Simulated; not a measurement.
**hypothetical Mn3Pd: which magnetic order is lowest**

Wanted: the moments of hypothetical Mn3Pd and the energy of each order that was tried.

Main program and level: unnamed code; PBE; plane-wave spin-polarised DFT, collinear, default PAW files, relaxation of atoms and cell.

Most raw output is cut from this account.

In doubt: warnings of the run leave room for a lower electronic state (steps 4, 5, 6, 7), so energies may not be the lowest and differences between runs may mislead; couplings from runs with rigid moments are approximate, which bears on exchange couplings and what follows from them.

### Step 1. The structure

The structure is cubic, space group Pm-3m (No. 221). Conventional cell: a = 3.856 Å, b = 3.856 Å, c = 3.856 Å, α = 90.00°, β = 90.00°, γ = 90.00°. Nearest to Mn lie 8 Mn at 2.73 Å and 4 Pd at 2.73 Å. Nearest to Pd lie 12 Mn at 2.73 Å. invented: Ni3Pt (Pm-3m) with Pd for Pt, Mn for Ni. Farther neighbours are not listed.

Structure file:

```cif
data_structure
_symmetry_space_group_name_H-M 'P 1'
_symmetry_Int_Tables_number 1
_cell_length_a 3.8565
_cell_length_b 3.8565
_cell_length_c 3.8565
_cell_angle_alpha 90.000
_cell_angle_beta 90.000
_cell_angle_gamma 90.000
_cell_volume 57.35
loop_
_atom_site_label
_atom_site_type_symbol
_atom_site_fract_x
_atom_site_fract_y
_atom_site_fract_z
_atom_site_occupancy
Mn1 Mn 0.50000 0.00000 0.50000 1
Mn2 Mn 0.00000 0.50000 0.50000 1
Mn3 Mn 0.50000 0.50000 0.00000 1
Pd4 Pd 0.00000 0.00000 0.00000 1
```

### Step 2. Coarse relaxation

Lattice and positions are set free, within the symmetry that the program keeps.

input.yaml

```yaml
crystal:
  lattice:
    - [3.856455, 0.0, 0.0]
    - [0.0, 3.856455, 0.0]
    - [0.0, 0.0, 3.856455]
  atoms:
    - { symbol: Mn, position: [0.5, 0.0, 0.5], spin: 3.5 }
    - { symbol: Mn, position: [0.0, 0.5, 0.5], spin: 3.5 }
    - { symbol: Mn, position: [0.5, 0.5, 0.0], spin: 3.5 }
    - { symbol: Pd, position: [0.0, 0.0, 0.0] }
magnetization:
  spin_polarized: true
kpoints:
  mp_grid: { grid: [8, 8, 8] }
hamiltonian:
  xc: pbe
scf:
  occupations: { method: fermi_dirac, width: 0.1 }
  lower_state_search: "off"
relax:
  adjacent_minimum: "off"
  f_tol: 0.05
  max_steps: 40
  cell: { stress_tol: 0.5 }
```

Launch:

```console
$ dft run input.yaml --threads 2 --pin off --max-ram 5120MiB --backend cpu --events-out ev --progress --plain --runs-dir out
```

It took 21 s on 2 threads of Arm Neoverse V1, shared host; peak memory 0.43 GiB; 40 s of CPU time.

The steps of the relaxation:

```
step  energy less that of the first step (eV)  largest force component (eV/Å)  pressure (GPa)  volume (Å³)
   1                                   0.0000                          0.0000            3.21        57.35
   2                                  -0.0189                          0.0000            0.72        58.92
   3                                  -0.0196                          0.0000           -0.06        59.38
  4*                                  -0.0204                          0.0000           -0.06        59.38
```

Relaxation steps marked * repeat the geometry before them on a plane-wave basis chosen anew for their cell, so energy and pressure can jump there.

The run keeps the 48 symmetry operations that it works with, so distortions that break them were not tested.

```
conventional cell, symmetrised  before  after  change
                         a (Å)   3.856  3.901  +1.2 %
                         b (Å)   3.856  3.901  +1.2 %
                         c (Å)   3.856  3.901  +1.2 %
              volume (Å³/atom)   14.34  14.85  +3.5 %
```

The relaxed structure:

```xyz
4
Lattice="3.9014 0.0000 0.0000 0.0000 3.9014 0.0000 0.0000 0.0000 3.9014" Properties=species:S:1:pos:R:3 pbc="T T T"
Mn    1.9507    0.0000    1.9507
Mn    0.0000    1.9507    1.9507
Mn    1.9507    1.9507    0.0000
Pd    0.0000    0.0000    0.0000
```

The relaxation ends with a pressure of -0.06 GPa.

### Step 3. Relaxation

This relaxation starts from the cell in which the run before ended, with a plane-wave basis chosen for that cell.

input.yaml, the sections that differ from step 2:

```yaml
crystal:
  lattice:
    - [3.90143065, 0.0, 0.0]
    - [0.0, 3.90143065, 0.0]
    - [0.0, 0.0, 3.90143065]
  atoms:
    - { symbol: Mn, position: [0.5, 0.0, 0.5], spin: 3.5 }
    - { symbol: Mn, position: [0.0, 0.5, 0.5], spin: 3.5 }
    - { symbol: Mn, position: [0.5, 0.5, 0.0], spin: 3.5 }
    - { symbol: Pd, position: [0.0, 0.0, 0.0] }
kpoints:
  mp_grid: { grid: [12, 12, 12] }
relax:
  adjacent_minimum: "off"
  f_tol: 0.01
  max_steps: 60
  cell: {}
# magnetization, hamiltonian, scf: as in step 2
```

Elapsed: 39 s, on 2 threads; peak memory 0.56 GiB; 76 s of CPU time.

Little changed from the start: no atom moved by 0.005 Å and no cell edge by 0.1 %.

### Step 4. Start 1: ferro +++

The density is converged from the given moments; the state reached depends on that start.

All moments start parallel, the simplest order.

input.yaml

```yaml
crystal:
  lattice:
    - [3.90279595, 0.0, 0.0]
    - [0.0, 3.90279595, 0.0]
    - [0.0, 0.0, 3.90279595]
  atoms:
    - { symbol: Mn, position: [0.5, 0.0, 0.5], spin: 3.5 }
    - { symbol: Mn, position: [0.0, 0.5, 0.5], spin: 3.5 }
    - { symbol: Mn, position: [0.5, 0.5, 0.0], spin: 3.5 }
    - { symbol: Pd, position: [0.0, 0.0, 0.0] }
magnetization:
  spin_polarized: true
kpoints:
  mp_grid: { grid: [12, 12, 12] }
hamiltonian:
  xc: pbe
scf:
  occupations: { method: fermi_dirac, width: 0.1 }
checkpoint:
  write: ground.run
  compress: false
  write_wavefunctions: false
  write_every: 100000
```

It took 92 s on 2 threads; peak memory 1.4 GiB.

Site moment by atom:

```
atom  site moment (μB)
 Mn1              3.59
 Mn2              3.59
 Mn3              3.59
 Pd4              0.34
```

The run ends ferromagnetic, with moments up to 3.59 μB.

### Step 5. Start 2: antiferro q=(0,0,1/2) +−−++−

Wavevectors q are in fractions of the reciprocal vectors of the first cell as typed.

Opposed moments come next; the k mesh has the same density, so that energies compare.

This order needs a doubled cell of 8 atoms.

input.yaml, the sections that differ from step 4:

```yaml
crystal:
  lattice:
    - [3.90279595, 0.0, 0.0]
    - [0.0, 3.90279595, 0.0]
    - [0.0, 0.0, 7.8055919]
  atoms:
    - { symbol: Mn, position: [0.5, 0.0, 0.25], spin: 3.5 }
    - { symbol: Mn, position: [0.5, 0.0, 0.75], spin: -3.5 }
    - { symbol: Mn, position: [0.0, 0.5, 0.25], spin: -3.5 }
    - { symbol: Mn, position: [0.0, 0.5, 0.75], spin: 3.5 }
    - { symbol: Mn, position: [0.5, 0.5, 0.0], spin: 3.5 }
    - { symbol: Mn, position: [0.5, 0.5, 0.5], spin: -3.5 }
    - { symbol: Pd, position: [0.0, 0.0, 0.0] }
    - { symbol: Pd, position: [0.0, 0.0, 0.5] }
kpoints:
  mp_grid: { grid: [12, 12, 6] }
# magnetization, hamiltonian, scf, checkpoint: as in step 4
```

It took 2.2 min on 2 threads; peak memory 1.5 GiB; 4.4 min of CPU time.

Site moment by atom:

```
atom  site moment (μB)
 Mn1              3.49
 Mn2             -3.49
 Mn3             -3.49
 Mn4              3.49
 Mn5              3.52
 Mn6             -3.52
 Pd7              0.11
 Pd8             -0.11
```

The run ends antiferromagnetic, with moments up to 3.52 μB, 210 meV an atom below the first run in free energy.

### Step 6. Order 3, typed as antiferro q=(1/2,1/2,1/2) +−+−+−

This order needs a doubled cell of 8 atoms.

This run holds the same structure in another cell (a 3.903 → 7.806 Å, b 3.903 → 5.519 Å, c 7.806 → 5.519 Å, α 90.0 → 60.0°, β 90.0 → 45.0°, γ 90.0 → 45.0°).

input.yaml, the sections that differ from step 5:

```yaml
crystal:
  lattice:
    - [7.8055919, 0.0, 0.0]
    - [3.90279595, 3.90279595, 0.0]
    - [3.90279595, 0.0, 3.90279595]
  atoms:
    - { symbol: Mn, position: [0.0, 0.0, 0.5], spin: 3.5 }
    - { symbol: Mn, position: [0.5, 0.0, 0.5], spin: -3.5 }
    - { symbol: Mn, position: [0.5, 0.5, 0.5], spin: 3.5 }
    - { symbol: Mn, position: [0.0, 0.5, 0.5], spin: -3.5 }
    - { symbol: Mn, position: [0.0, 0.5, 0.0], spin: 3.5 }
    - { symbol: Mn, position: [0.5, 0.5, 0.0], spin: -3.5 }
    - { symbol: Pd, position: [0.0, 0.0, 0.0] }
    - { symbol: Pd, position: [0.5, 0.0, 0.0] }
kpoints:
  mp_grid: { grid: [6, 12, 12] }
# magnetization, hamiltonian, scf, checkpoint: as in step 5
```

Run time: 72 s. Hardware: 2 threads; peak memory 1.5 GiB; 2.4 min of CPU time.

Site moment by atom:

```
atom  site moment (μB)
 Mn1              3.44
 Mn2             -3.44
 Mn3              3.44
 Mn4             -3.44
 Mn5              3.44
 Mn6             -3.44
 Pd7             -0.04
 Pd8              0.04
```

The run ends antiferromagnetic, with moments up to 3.44 μB, 117 meV an atom below the first run in free energy.

### Step 7. Start 4: antiferro q=(0,1/2,1/2) +−+−+−

This order needs a doubled cell of 8 atoms.

This run holds the same structure in another cell (a 7.806 → 3.903 Å, b 5.519 → 7.806 Å, α 60.0 → 45.0°, β 45.0 → 90.0°, γ 45.0 → 90.0°).

input.yaml, the sections that differ from step 6:

```yaml
crystal:
  lattice:
    - [3.90279595, 0.0, 0.0]
    - [0.0, 7.8055919, 0.0]
    - [0.0, 3.90279595, 3.90279595]
  atoms:
    - { symbol: Mn, position: [0.5, 0.75, 0.5], spin: 3.5 }
    - { symbol: Mn, position: [0.5, 0.25, 0.5], spin: -3.5 }
    - { symbol: Mn, position: [0.0, 0.0, 0.5], spin: 3.5 }
    - { symbol: Mn, position: [0.0, 0.5, 0.5], spin: -3.5 }
    - { symbol: Mn, position: [0.5, 0.25, 0.0], spin: 3.5 }
    - { symbol: Mn, position: [0.5, 0.75, 0.0], spin: -3.5 }
    - { symbol: Pd, position: [0.0, 0.0, 0.0] }
    - { symbol: Pd, position: [0.0, 0.5, 0.0] }
kpoints:
  mp_grid: { grid: [12, 6, 12] }
# magnetization, hamiltonian, scf, checkpoint: as in step 6
```

Wall time 3.6 min (2 threads); peak memory 2.2 GiB; 7.3 min of CPU time.

The run ends antiferromagnetic, with moments up to 3.45 μB, 156 meV an atom below the first run in free energy.

### Step 8. The states side by side

Lowest of the starts tried; no proof of the ground state. Ranking, by row:

```
                     typed order        final state  order kept  energy over the lowest (meV an atom)  energy (meV a magnetic atom)  largest moment (μB)  net moment (μB a cell)  atoms
    antiferro q=(0,0,1/2) +--++-  antiferromagnetic         yes                                     0                             0                3.523                       0      8
  antiferro q=(0,1/2,1/2) +-+-+-  antiferromagnetic         yes                                  54.6                          72.8                3.455                       0      8
antiferro q=(1/2,1/2,1/2) +-+-+-  antiferromagnetic         yes                                 92.97                           124                3.444                       0      8
                       ferro +++      ferromagnetic         yes                                 210.4                         280.5                3.588                   11.37      4
```

### Step 9. Check by the couplings

Couplings from a run on the lowest state (rigid moments), for some of the shells:

```
 pair  distance (Å)  mean J (meV)  range within the shell (meV)
Mn–Mn          2.76         -20.8                           2.3
Mn–Mn          3.90          6.81                           5.0
Mn–Mn          4.78         -1.16                           2.7
Mn–Mn          5.52         -1.61                           6.9
Mn–Mn          6.17        -0.630                           2.2
```

With E = −Σ J e·e over ordered pairs, summed pair by pair out to 6.76 Å, the orders cost (meV a magnetic atom):

```
                     typed order  self-consistent  from the couplings
    antiferro q=(0,0,1/2) +--++-              0.0                 0.0
  antiferro q=(0,1/2,1/2) +-+-+-             72.8                82.9
antiferro q=(1/2,1/2,1/2) +-+-+-            124.0               125.8
                       ferro +++            280.5               235.1
```

### Step 10. What came out

| Quantity | Value |
| --- | --- |
| lowest state found | antiferromagnetic (typed antiferro q=(0,0,1/2) +−−++−) |
| largest site moment in that state | 3.52 μB |
| net moment a cell in that state | 0 μB |
| next state | antiferromagnetic, 72.8 meV a magnetic atom higher |

Of the runs that finished, the antiferromagnetic state from the start «antiferro q=(0,0,1/2) +−−++−» lies lowest, with moments up to 3.52 μB, 73 meV a magnetic atom below the next, another antiferromagnetic state. The moments on Mn change by no more than 5 % between the orders, so they keep their size. A coupling run on the lowest state with moments reads a negative rotation (-503 meV a cell at q = (0.00, 0.00, 0.00) of its cell, a point of a coarse mesh), so another order, collinear or not, may lie lower; for orders in the ranking the self-consistent energies outweigh this reading. The couplings rank the orders as the self-consistent runs do; the largest miss is 45.4 meV, on an order at 281 meV. Over both relaxations the volume changed by +3.6 %. The shortest Mn–Mn distance went from 2.73 to 2.76 Å.

What this leaves open: Only free energies at a smearing of 0.1 eV are compared; with states at the Fermi level the differences shift at zero width. Only the starts of this study were tried; further patterns, canted and longer-period orders are not in the ranking. The compound is invented; its stability against other structures was not tested.

[Logs and program files are shortened in this print: banners, set-up blocks, solver, clock and traceback lines can be left out without a mark of their own.]

[Logs are printed without paths, hosts, clocks, repeated set-up lines and the standing remarks that a program may print on its own settings, such as how far it seeks lower states.]

[Hosts, paths, dates, database ids (printed as entryN), source tags and the programs' standing remarks are cut or masked in the printed files.]

[Where a cell is said to come from a database of computed structures, the database is the Materials Project.]
